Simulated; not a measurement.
# The vacancy V_C (site 2) in SiC (P6_3mc) at charge +1, part 2 of 2

Wanted: the geometry of V_C (site 2) at charge +1 in SiC (P6_3mc), and the states that it brings. We take a cell of 108 host atoms with 1 C taken out.

Plane-wave PAW DFT, r2SCAN; relaxation and single points of a defect supercell at fixed charge in a uniform background.

So far: The structure; Geometry, r2SCAN.

### 3. Single point

Level of this step: plane-wave PAW DFT, r2SCAN; single point of a charged defect supercell on the structure relaxed with r2SCAN; PAW set soft_1.

Defect states can disperse in a cell of this size, so the energy is taken again at a 2×2×2 shifted mesh, on the relaxed structure. This run also reports how far each state near the gap is spread, and the spin density at the nuclei.

The sampling is now a 2×2×2 shifted mesh.

qp1_M1.point/input.yaml

```yaml
crystal:
  checkpoint: "../qp1_M1.relax.run"
  host: checkpoint
total_charge: 1
basis:
  ecutwfc: 500
  xc_grid: 2
hamiltonian:
  xc: r2scan
  pseudopotentials: { kind: paw, paw: { folder: soft_1 } }
kpoints:
  mp_grid: { grid: [2, 2, 2], shift: [0.5, 0.5, 0.5] }
magnetization:
  spin_polarized: true
  initial_magnetization: 1
  spin_locking: { lock_magnetization: hard }
scf:
  occupations: { method: fermi_dirac, width: 0.01 }
  max_iter: 80
output:
  forces: true
  eigenvalues: true
  charged_corrections:
    epsilon: [7.09, 7.09, 7.35]
    static_epsilon: [10.43, 10.43, 10.95]
    defect_position: [0.666667, 0.666667, 0.374367]
  eigenstates: { localisation: true }
  populations: true
  efg: {}
  band_densities: [{ bands: [v1, v1] }, { bands: [c1, c1] }]
  write_density: true
  write_potential: true
  volumetric_format: npy
  elf: true
checkpoint:
  read: "../qp1_M1.relax.run"
  write: "../qp1_M1.point.run"
  compress: false
  write_wavefunctions: false
  write_every: 100000
```

Started as:

```
$ dft run input.yaml --threads 8 --pin off --max-ram 15073MiB --backend cpu --events-out ev --progress --plain --runs-dir out
```

Numbers of over 12 decimals in the logs are rounded to 6 here.

The log of the run:

```text
[...]
crystal.checkpoint: the structure is that of <dir>, a `relax` run, at its step 6: its result, under r2scan at a charge of 1 e; 107 atoms read, 0 with a starting moment; crystal.structure_sha256 for this input is
[...]
Crystal: 107 atoms, lattice volume = 1116.095 Å³
Basis set: ecut = 500 eV, 28399 PW (Γ), exchange–correlation on 144×144×240 points (8 copies of the dense FFT grid, shifted against one another)
Bands: 321, of which v1, the nominal top of the filled ones, is band 214 counted from 1 (213 counted from 0)
Symmetry: 1 space group operations
[...]
k-points: 4 of 8 (time reversal used)
[...]
Stability of the state it starts from, as read at its close in the collinear treatment: not read, because the mixer in use, unlike msr1, does not test its closes by its own steps (another_mixer); its run was given moments
Starting moments: Σ|m| = 1 μB on 107 of 107 sites; this step starts from the density that it was given
[...]
SCF iter  12: F=-47886.188549 eV  HF=-47886.188549 eV  |F-HF|=6.04e-10  |Δ(HF+E_count)|=   8.53e-9  Δρ=3.96e-7 (↑3.96e-7 ↓3.84e-7)  dr2=5.42e-9  dr2_τ=2.00e-11  dr2_m=1.83e-10  M=1.000 μB ∫|m|=1.158 μB  ethr=3.71e-12  ⟨swp⟩=8.0  Hψ=12905  notcnv=0
SCF 1 converged in 12 iterations: F = -47886.188549 eV  dr2 = 5.42e-9
[...]
this state was not tested for a lower state beside it, because the mixer in use, unlike msr1, does not test its closes by its own steps (another_mixer; see scf.mixing.algorithm and scf.lower_state_search)
SCF converged after 12 iterations
Magnetization: 1.0000 μB (214.0000 up, 213.0000 down)
Absolute magnetization: 1.1624 μB (∫|ρ↑−ρ↓|, with the PAW one-centre terms)
[...]
Per-site moments (μB) at R_I (Å): [(2.552071243443088e-5, 0.775912), (0.00680306, 0.771754), (0.000334806, 0.775526), [... 104 left out ...]
Free energy (F): -47886.188549 eV
[...]
Internal energy: -47886.188549 eV  (E = F + TS)
E sigma→0 (E₀):  -47886.188549 eV
Fermi energy:    11.065614 (↑ 11.067155, ↓ 10.315106) eV
[...]
--- Forces (eV/Å), atoms counted from 1 ---
  atom   1  Si     0.04659221    -0.02729960     0.02966005
  atom   2  Si     0.24311794    -0.15308975    -0.20969571
  [... 29 atoms left out ...]
  atom  32  C     -0.00515577    -0.00323050    -0.03684268
  [... 17 atoms left out ...]
  atom  50  Si     0.21623406     0.04276027    -0.21489458
  [... 8 atoms left out ...]
  atom  59  C     -0.04321599    -0.05892287     0.09177961
  [... 2 atoms left out ...]
  atom  62  Si    -0.05550657    -0.00380263    -0.24326406
  [... 8 atoms left out ...]
  atom  71  C     -0.10686837     0.04353059     0.00800453
  [... 8 atoms left out ...]
  atom  80  C      0.08268735    -0.00591168    -0.01070454
  [... 11 atoms left out ...]
  atom  92  C      0.00102657    -0.00613726    -0.04008420
  [... 5 atoms left out ...]
  atom  98  Si     0.10540515    -0.23409322    -0.18202961
  [... 2 atoms left out ...]
  atom 101  Si     0.16211961    -0.08597532     0.14432506
  [... 3 atoms left out ...]
  atom 105  C      0.07895763     0.02875777     0.04694214
  [... 2 atoms left out ...]
  max |Σ_I F_I| component: 4.94e-2 eV/Å
--- PAW observables at the nuclei: V_zz in 10²¹ V/m², potentials from the cell's mean, atoms counted from 1 ---
  [... 62 lines on atoms farther from the defect left out ...]
  atom  32  C  V_zz =    +0.700483   η = 0.1584   by run symmetry: allowed
            electrostatic potential = -418.171827 V   contact ρ = 865.641613 e/Å³   contact ρ_s (e/Å³): all electrons +0.080170, valence +0.089625
  [... 34 lines on atoms farther from the defect left out ...]
  atom  50  Si V_zz =    +5.058118   η = 0.3481   by run symmetry: allowed
[...]
atom  59  C  V_zz =    +0.876046   η = 0.4035   by run symmetry: allowed
[...]
atom  62  Si V_zz =    +6.221091   η = 0.2056   by run symmetry: allowed
[...]
atom  71  C  V_zz =    +0.797642   η = 0.4008   by run symmetry: allowed
[...]
atom  80  C  V_zz =    +1.066654   η = 0.3402   by run symmetry: allowed
[...]
atom  92  C  V_zz =    +1.073920   η = 0.4239   by run symmetry: allowed
[...]
atom  98  Si V_zz =    +6.323859   η = 0.2407   by run symmetry: allowed
[...]
atom 101  Si V_zz =    +4.713820   η = 0.2821   by run symmetry: allowed
[...]
atom 105  C  V_zz =    +0.993774   η = 0.2779   by run symmetry: allowed
[...]
F Makov-Payne    = n/a  (the rows are of the electrons' constant alone; dft place-levels tells what screens the charge)
[...]
--- Band table (eV; the first three rows and the last of 8) ---
[...]
[... further k-points left out ...]
--- Löwdin populations: 107 sites ---
  site symbol       q [e]    m [muB]
     0     Si      2.9257     0.0001
     1     Si      2.9176     0.0193
  [... 29 atoms left out ...]
    31      C      4.9582     0.0141
  [... 17 atoms left out ...]
    49     Si      3.1718     0.2446
  [... 8 atoms left out ...]
    58      C      4.9402     0.0017
  [... 2 atoms left out ...]
    61     Si      3.1447     0.1063
  [... 8 atoms left out ...]
    70      C      4.9439     0.0016
  [... 8 atoms left out ...]
    79      C      4.9490     0.0011
  [... 11 atoms left out ...]
    91      C      4.9472    -0.0023
  [... 5 atoms left out ...]
    97     Si      3.1418     0.1087
  [... 2 atoms left out ...]
   100     Si      3.2013     0.2321
  [... 3 atoms left out ...]
   104      C      4.9392     0.0008
  [... 2 atoms left out ...]
  spilling = 0.010213 (of n_electrons = 427.000000)
--- Band densities, each state counted as filled ---
  window                                       electrons  max residual (eV)  cut levels
  bands: [v1, v1]                    1.000000 + 1.000000             3.3e-4           0
  bands: [c1, c1]                    1.000000 + 1.000000             2.7e-4           0
```

It took 9.1 min on 8 threads of Arm Neoverse N1, shared host; peak memory 11 GiB; 69 min of CPU time.

In the SCF lines HF is the Harris–Foulkes energy and dr2 the Hartree energy of the density residual, in eV; the loop may stop once dr2 is under the threshold and the program's other checks hold. Hψ counts applications of the Hamiltonian.

Under r2SCAN at a 2×2×2 shifted mesh the largest force component on this structure is 0.24 eV/Å, so it isn't at rest in these settings.

From eigenstates.tsv, first k-point; energies on the run's zero. The participation number counts the atoms that a state is spread over, of 107; bands count from 0.

```tsv
spin	band	energy (eV)	occupation	participation	largest share on	share
down	207	8.620	1.00	69.2	C67	0.03
down	208	8.636	1.00	69.1	C79	0.03
down	209	8.793	1.00	73.1	C57	0.03
down	210	8.849	1.00	71.3	C81	0.03
down	211	8.955	1.00	74.6	C7	0.02
down	212	9.033	1.00	71.0	C19	0.03
down	213	11.331	0.00	10.7	Si50	0.21
down	214	11.587	0.00	17.9	Si101	0.17
down	215	11.710	0.00	12.7	Si62	0.21
down	216	12.229	0.00	99.6	Si51	0.02
down	217	12.455	0.00	81.8	Si101	0.05
up	208	8.625	1.00	65.8	C7	0.04
up	209	8.767	1.00	73.5	C57	0.03
up	210	8.842	1.00	71.0	C81	0.03
up	211	8.941	1.00	72.1	C7	0.02
up	212	9.027	1.00	69.4	C19	0.03
up	213	10.446	1.00	11.8	Si50	0.20
up	214	11.354	0.00	14.2	Si101	0.17
up	215	11.517	0.00	12.9	Si62	0.19
up	216	12.195	0.00	99.5	Si64	0.02
up	217	12.383	0.00	83.3	Si101	0.05
up	218	12.498	0.00	94.8	Si3	0.02
```

Under r2SCAN at the first k-point of a 2×2×2 shifted mesh, the highest filled state is spin up, spread over 12 of 107 atoms, and the lowest empty one, 0.89 eV above it, is spin down, spread over 11 of 107 atoms.

Valence electrons by atom (Löwdin), nearest atoms first, with the excess over far atoms of the same element, which can also hold differences between inequivalent host sites (the log counts sites from 0):

```tsv
atom	distance from the centre (Å)	electrons	excess
Si98	1.90	3.142	0.206
Si101	1.92	3.201	0.265
Si62	1.93	3.145	0.209
Si50	1.95	3.172	0.236
C105	3.01	4.939	-0.032
C59	3.02	4.940	-0.031
C92	3.03	4.947	-0.024
C80	3.05	4.949	-0.022
```

The largest moments in the atoms' spheres: Si50 0.05, Si101 0.05, C106 0.03, Si98 0.02, Si62 0.02, C58 0.02 μB.

Contact couplings A = (2/3) μ0 ge μB gN μN ρs / (2S h), for each element's most abundant magnetic isotope:

```tsv
atom	isotope	distance from the centre (Å)	contact spin density (e/Å³)	A (MHz)
Si50	29Si	1.95	1.62	-213.8
Si101	29Si	1.92	1.61	-212.3
Si98	29Si	1.90	1.05	-138.6
Si62	29Si	1.93	0.653	-86.0
Si2	29Si	4.74	0.304	-40.0
C106	13C	3.13	0.161	26.8
C56	13C	3.11	0.154	25.6
Si26	29Si	4.74	0.177	-23.4
C8	13C	3.10	0.131	21.8
Si99	29Si	4.79	0.161	-21.2
```

Spin density in the ac plane at fractional y = 0.667, through the centre, with atoms of Si and C within 0.45 Å of it.

Ten even steps from '_' (-0.92 × 1e-2 e/Å³) to '@' (7.82 × 1e-2 e/Å³), each cell a mean:
```
....................................................
....................................................
....................................................
....................................................
....................................................
....................................................
....................................................
....................................................
....................................................
..........................................__........
..................................::::::::..........
............................__..........__..........
..............................::--**%%##--..____....
........................______..--##@@@@**--........
..::..........::..::::....::::..____::--==--::....::
..................::....--**%%**--______..::......::
....................__..::**%%**==::______..........
......................__......::....................
....................................................
....................................................
........................__..........................
....................................................
....................................................
....................................................
```
Columns run along a (9.2 Å), rows up along c (15.1 Å). Atoms in or near the plane, at fractional coordinates: Si at (0.00, 0.50), Si at (0.00, 0.00), C at (0.00, 0.87), C at (0.00, 0.38), Si at (0.33, 0.50), Si at (0.33, 0.00), C at (0.33, 0.87), C at (0.33, 0.37), Si at (0.68, 0.50), Si at (0.67, 0.00), C at (0.67, 0.87).

ELF of down spins in the ac plane at fractional y = 0.667, through the centre, with atoms of Si and C within 0.45 Å of it. It is the smooth field of the valence electrons, not physical close to the nuclei.

Ten even steps from '0' (0.03) to '9' (0.90), each cell a mean:
```
54433343443433444544433434
99620158998410269997300379
36852477337742586358733785
47973698558964797469845896
45432345555432345455423455
00145420000245410001355300
01479851001588740003688630
01599972003799951014899840
00245531001355420001455410
01234321001234321001233210
24666665225666664225666653
33787785325887774335877863
54433344443433554434543334
99620158998410147875211479
36752477337764478887545774
47873688558975678887657886
44432344445444443333443344
00145420000256520001465200
01479851001588730003798620
02699962003799851014899730
00245431001355420001455310
01234321001234320002344310
24666665225666663236666653
34787884335887873336877863
```
Columns run along a (9.2 Å), rows up along c (15.1 Å). Atoms in or near the plane, at fractional coordinates: Si at (0.00, 0.50), Si at (0.00, 0.00), C at (0.00, 0.87), C at (0.00, 0.38), Si at (0.33, 0.50), Si at (0.33, 0.00), C at (0.33, 0.87), C at (0.33, 0.37), Si at (0.68, 0.50), Si at (0.67, 0.00), C at (0.67, 0.87).

Valence density in the ac plane at fractional y = 0.667, through the centre, with atoms of Si and C within 0.45 Å of it. It is the smooth field of the valence electrons, not physical close to the nuclei.

Ten even steps from '0' (0.1 e/Å³) to '9' (1.6 e/Å³), each cell a mean:
```
11110011111100111111100111
54100013553100014542000125
98410137996311148995211259
87421236886311247885211358
11111111111111111111111111
00011100000011100000011000
00123310000133210000233200
00134320000244310001244210
00011100000111100000111100
00001100000011000000011000
11122221111122211111222211
01222221001222221002222221
11110011111100111111100111
64100013553100001111000125
98310137996210000000001259
86421236886321110000011357
11111111111111100000001111
00011100000011100000011000
00123310000133210000233200
00134310000244310001244210
00011100000111100000111100
00011100000011000000011000
11122211111222211111222211
01222221002222221012222221
```
Columns run along a (9.2 Å), rows up along c (15.1 Å). Atoms in or near the plane, at fractional coordinates: Si at (0.00, 0.50), Si at (0.00, 0.00), C at (0.00, 0.87), C at (0.00, 0.38), Si at (0.33, 0.50), Si at (0.33, 0.00), C at (0.33, 0.87), C at (0.33, 0.37), Si at (0.68, 0.50), Si at (0.67, 0.00), C at (0.67, 0.87).

From the caveats of place-levels on the r2SCAN run of this state at a 2×2×2 shifted mesh, each cut to its opening words:

- charge +1 (1 μB): it parts from the run at its places by a charge that spreads by about 1.5 Å along one vector (1.4 Å or more is wide), by its potential at epsilon [7.09, 7.09, [...]
- charge +1 (1 μB): the host's ions (past the first shell or, of a walk that freed a part, those that it held) aren't shown at rest: they stand up to 0.071 Å off their sites, 0.58 [...]
- charge +1 (1 μB): flagged: stability check not made

### 4. Summary of results

- charge: +1
- total moment: 1.00 μB, locked in the input
- energy gained in the first finished relaxation of this state as set up: 3.60 eV, from the randomly displaced start
- largest displacement from the ideal sites: 0.12 Å
- atoms nearest to the centre: Si 1.90, Si 1.92, Si 1.93, Si 1.95, C 3.01, C 3.02, C 3.03, C 3.05, C 3.06, C 3.07, C 3.08 Å
- correction by place-levels, image charge and alignment (r2SCAN): 0.07 eV
- highest filled state at the first k-point: spin up, spread over 12 of 107 atoms
- lowest empty state at the first k-point: 0.89 eV above it, spin down, spread over 11 of 107 atoms

In words: At charge +1 the cell relaxes by 3.60 eV from its start (a figure that depends in part on that start) in its first finished relaxation; after the last one (r2SCAN) atoms stand up to 0.12 Å from the ideal sites; at the first k-point the highest filled state is spread over 12 of 107 atoms and the lowest empty one lies 0.89 eV above it. place-levels (r2SCAN) holds charge +1 at 1 μB, and puts (+2/+1) at 1.22 eV and (+1/0) at 1.51 eV above the valence top, with a gap of 2.37 eV. The energy fell by 3.602 eV from the randomly displaced start; against the sites as typed, Si50 ends farthest off, by 0.12 Å, once the mean shift is taken out. Against a neutral run at the same places, place-levels reads the difference in charge as wide (1.53 Å where it is widest against the cell, wide from 1.39 Å); the carrier so read can be that of either run. Keep in mind: r2SCAN makes the gap too small and tends to spread out bound carriers; force components of up to 0.24 eV/Å remain in a run at the final settings.

[Logs are printed without paths, hosts, clocks, repeated set-up lines and the standing remarks that a program may print on its own settings, such as how far it seeks lower states.]

[Hosts, paths, dates, database ids (printed as entryN), source tags and the programs' standing remarks are cut or masked in the printed files.]

[A defect's name tells the site on which it was built; relaxed atoms can leave that site.]

[For some hosts the program warned that the k-mesh of the response run may be too coarse for force constants and the static dielectric constant; such warnings are not shown here.]
